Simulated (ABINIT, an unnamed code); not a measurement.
# Selenium (P3_121): zone-centre phonons, part 3 of 3

Which modes does Selenium (P3_121) have at the zone centre?

ABINIT 10.8.3; DFT LDA, scalar-relativistic, plane waves, HGH norm-conserving pseudopotentials.

So far. Step 4 (Zone-centre response): The acoustic modes at Γ come out as far as 3.3 cm⁻¹ from zero, where they should vanish, a small numerical error. Step 5 (Zone-centre analysis): The rule moves no optical mode by more than 0.1 cm⁻¹. The relaxed cell has a = 3.948, c = 5.112 Å (conventional setting).

### 6. Sum rules set otherwise (asr 0)

Without the rule the raw error of the acoustic modes shows.

anaddb.abi

```
ddb_filepath "gamma_DDB"
output_file "anaddb.abo"
outdata_prefix "anaddb"
asr 0
chneut 0
enunit 2
eivec 1
nph1l 1
qph1l 0.0 0.0 0.0 1.0
```

mrgddb.in

```
gamma_DDB
merged
2
dfpt_gammao_DDB
gso_DDB
```

Run with:

```bash
$ mrgddb < mrgddb.in > mrgddb.log
$ OMP_NUM_THREADS=1 anaddb anaddb.abi > anaddb.log
```

anaddb.abo, the main output file:

```text
-outvars_anaddb: echo values of input variables ----------------------

 Miscellaneous information :
      enunit         2
       eivec         1
      chneut         0
 First list of wavevector (reduced coord.) :
       nph1l         1
       qph1l
                     0.00000000E+00  0.00000000E+00  0.00000000E+00    1.000E+00

================================================================================

 read the DDB information and perform some checks

  ==== Info on the Cryst% object ====
 Real(R)+Recip(G) space primitive vectors, cartesian coordinates (Bohr,Bohr^-1):
 R(1)=  7.4598412  0.0000000  0.0000000  G(1)=  0.1340511  0.0773944  0.0000000
 R(2)= -3.7299206  6.4604120  0.0000000  G(2)=  0.0000000  0.1547889  0.0000000
 R(3)=  0.0000000  0.0000000  9.6607791  G(3)=  0.0000000  0.0000000  0.1035113
 Unit cell volume ucvol=  4.6558818E+02 bohr^3
 Angles (23,13,12)=  9.00000000E+01  9.00000000E+01  1.20000000E+02 degrees
 Time-reversal symmetry is present
 Reduced atomic positions [iatom, xred, symbol]:
    1)    0.2552270  0.0000000  0.3333333  Se
    2)   -0.0000000  0.2552270  0.6666667  Se
    3)    0.7447730  0.7447730  0.0000000  Se

 DDB file with 3 blocks has been read.

================================================================================

 Treat the first list of vectors

  Phonon wavevector (reduced coordinates) :  0.00000  0.00000  0.00000
 Phonon energies in Hartree :
  -1.061810E-05  1.503476E-05  1.503476E-05  6.177829E-04  6.328403E-04
   6.328403E-04  8.038472E-04  8.971579E-04  8.971579E-04
 Phonon energies in meV     :
- -2.889332E-01  4.091166E-01  4.091166E-01  1.681073E+01  1.722046E+01
-  1.722046E+01  2.187380E+01  2.441291E+01  2.441291E+01
 Phonon frequencies in cm-1    :
- -2.330403E+00  3.299748E+00  3.299748E+00  1.355877E+02  1.388924E+02
-  1.388924E+02  1.764241E+02  1.969034E+02  1.969034E+02
 Phonon frequencies in Thz     :
- -6.986373E-02  9.892395E-02  9.892395E-02  4.064816E+00  4.163889E+00
-  4.163889E+00  5.289060E+00  5.903015E+00  5.903015E+00
 Phonon energies in Kelvin  :
- -3.352930E+00  4.747601E+00  4.747601E+00  1.950804E+02  1.998352E+02
-  1.998352E+02  2.538349E+02  2.833001E+02  2.833001E+02

 Eigendisplacements
 (will be given, for each mode : in cartesian coordinates
   for each atom the real part of the displacement vector,
   then the imaginary part of the displacement vector - absolute values smaller than 1.0d-7 are set to zero)
  Mode number    1   Energy   -1.061810E-05
 Attention : low frequency mode.
   (Could be unstable or acoustic mode)
;  1  0.00000000E+00  0.00000000E+00 -1.52179359E-03
;     0.00000000E+00  0.00000000E+00  0.00000000E+00
;  2  0.00000000E+00  0.00000000E+00 -1.52179359E-03
;     0.00000000E+00  0.00000000E+00  0.00000000E+00
;  3  0.00000000E+00  0.00000000E+00 -1.52179359E-03
;     0.00000000E+00  0.00000000E+00  0.00000000E+00
  Mode number    2   Energy    1.503476E-05
-  1  0.00000000E+00 -1.52176391E-03  0.00000000E+00
-     0.00000000E+00  0.00000000E+00  0.00000000E+00
-  2  0.00000000E+00 -1.52180844E-03  0.00000000E+00
-     0.00000000E+00  0.00000000E+00  0.00000000E+00
-  3  0.00000000E+00 -1.52180844E-03  0.00000000E+00
-     0.00000000E+00  0.00000000E+00  0.00000000E+00
  Mode number    3   Energy    1.503476E-05
-  1  1.52182328E-03  0.00000000E+00  0.00000000E+00
-     0.00000000E+00  0.00000000E+00  0.00000000E+00
-  2  1.52177875E-03  0.00000000E+00  0.00000000E+00
-     0.00000000E+00  0.00000000E+00  0.00000000E+00
-  3  1.52177875E-03  0.00000000E+00  0.00000000E+00
-     0.00000000E+00  0.00000000E+00  0.00000000E+00
  Mode number    4   Energy    6.177829E-04
;  1  0.00000000E+00  1.52179359E-03  0.00000000E+00
;     0.00000000E+00  0.00000000E+00  0.00000000E+00
;  2 -1.31791191E-03 -7.60896797E-04  0.00000000E+00
;     0.00000000E+00  0.00000000E+00  0.00000000E+00
;  3  1.31791191E-03 -7.60896797E-04  0.00000000E+00
;     0.00000000E+00  0.00000000E+00  0.00000000E+00
  Mode number    5   Energy    6.328403E-04
-  1  3.58226056E-06  1.48495904E-03 -4.70753329E-04
-     0.00000000E+00  0.00000000E+00  0.00000000E+00
-  2  1.28420196E-03 -7.45548843E-04  2.34393153E-04
-     0.00000000E+00  0.00000000E+00  0.00000000E+00
-  3 -1.28778438E-03 -7.39344094E-04  2.36360176E-04
-     0.00000000E+00  0.00000000E+00  0.00000000E+00
  Mode number    6   Energy    6.328403E-04
-  1  1.48491497E-03 -3.58236688E-06  1.13566172E-06
-     0.00000000E+00  0.00000000E+00  0.00000000E+00
-  2 -7.45592914E-04 -1.28420207E-03 -4.08252173E-04
-     0.00000000E+00  0.00000000E+00  0.00000000E+00
-  3 -7.39388165E-04  1.28778428E-03  4.07116511E-04
-     0.00000000E+00  0.00000000E+00  0.00000000E+00
  Mode number    7   Energy    8.038472E-04
;  1  1.52179360E-03  0.00000000E+00  0.00000000E+00
;     0.00000000E+00  0.00000000E+00  0.00000000E+00
;  2 -7.60896798E-04  1.31791191E-03  0.00000000E+00
;     0.00000000E+00  0.00000000E+00  0.00000000E+00
;  3 -7.60896798E-04 -1.31791191E-03  0.00000000E+00
;     0.00000000E+00  0.00000000E+00  0.00000000E+00
  Mode number    8   Energy    8.971579E-04
-  1  1.62431573E-05  3.32514575E-04  2.09752191E-03
-     0.00000000E+00  0.00000000E+00  0.00000000E+00
-  2  2.79809391E-04 -1.80269805E-04 -9.60005608E-04
-     0.00000000E+00  0.00000000E+00  0.00000000E+00
-  3 -2.96058025E-04 -1.52132669E-04 -1.13751630E-03
-     0.00000000E+00  0.00000000E+00  0.00000000E+00
  Mode number    9   Energy    8.971579E-04
-  1  3.32439840E-04 -1.62468088E-05 -1.02485846E-04
-     0.00000000E+00  0.00000000E+00  0.00000000E+00
-  2 -1.80344539E-04 -2.79813042E-04  1.86775018E-03
-     0.00000000E+00  0.00000000E+00  0.00000000E+00
-  3 -1.52207403E-04  2.96054374E-04 -1.76526433E-03
-     0.00000000E+00  0.00000000E+00  0.00000000E+00

 Analysis of degeneracies and characters (maximum tolerance=1.00E-06 a.u.)
 For each vibration mode, or group of modes if degenerate,
 the characters are given for each symmetry operation (see the list in the log file).
 Symmetry characters of vibration mode #   1
  1.0 -1.0  1.0 -1.0  1.0 -1.0
 Symmetry characters of vibration mode #   2
        degenerate with vibration mode #   3
  2.0 -0.0 -1.0  0.0 -1.0 -0.0
 Symmetry characters of vibration mode #   4
  1.0 -1.0  1.0 -1.0  1.0 -1.0
 Symmetry characters of vibration mode #   5
        degenerate with vibration mode #   6
  2.0  0.0 -1.0 -0.0 -1.0  0.0
 Symmetry characters of vibration mode #   7
  1.0  1.0  1.0  1.0  1.0  1.0
 Symmetry characters of vibration mode #   8
        degenerate with vibration mode #   9
  2.0  0.0 -1.0  0.0 -1.0 -0.0
-
```

Zone-centre frequencies as printed; negative means imaginary. Modes:

```csv
mode,frequency (cm⁻¹)
1,-2.33
2,3.3
3,3.3
4,135.6
5,138.9
6,138.9
7,176.4
8,196.9
9,196.9
```

### 7. What came out

| Quantity | Value |
| --- | --- |
| space group after relaxation | P3_121 |
| volume per atom | 23.0 Å³ |
| gap on the k-mesh | 0.676 eV |
| highest optical zone-centre mode (no LO-TO term) | 196.9 cm⁻¹ |
| lowest optical zone-centre mode | 135.6 cm⁻¹ |
| imaginary optical modes at the zone centre (no q mesh in this session) | none |

**Reading.** At the LDA level the optical modes of Selenium (P3_121) at the zone centre run from 136 to 197 cm⁻¹. The base run prints -1.7 GPa, mostly the error of a finite basis; the relaxation, with a smoothed and higher cutoff, had brought the cell to rest. An error of this size shows a cutoff that is short for these files. A gap of 0.68 eV stands on the final mesh although smearing was kept, so ε∞, Born charges and the LO-TO term are missing. These are harmonic frequencies at zero temperature: anharmonic shifts and linewidths and thermal expansion are left out.

[Host names and launcher messages were left out of these logs when they were recorded.]

[Logs are printed without paths, hosts, clocks, repeated set-up lines and the standing remarks that a program may print on its own settings, such as how far it seeks lower states.]

[Hosts, paths, dates, database ids (printed as entryN), source tags and the programs' standing remarks are cut or masked in the printed files.]
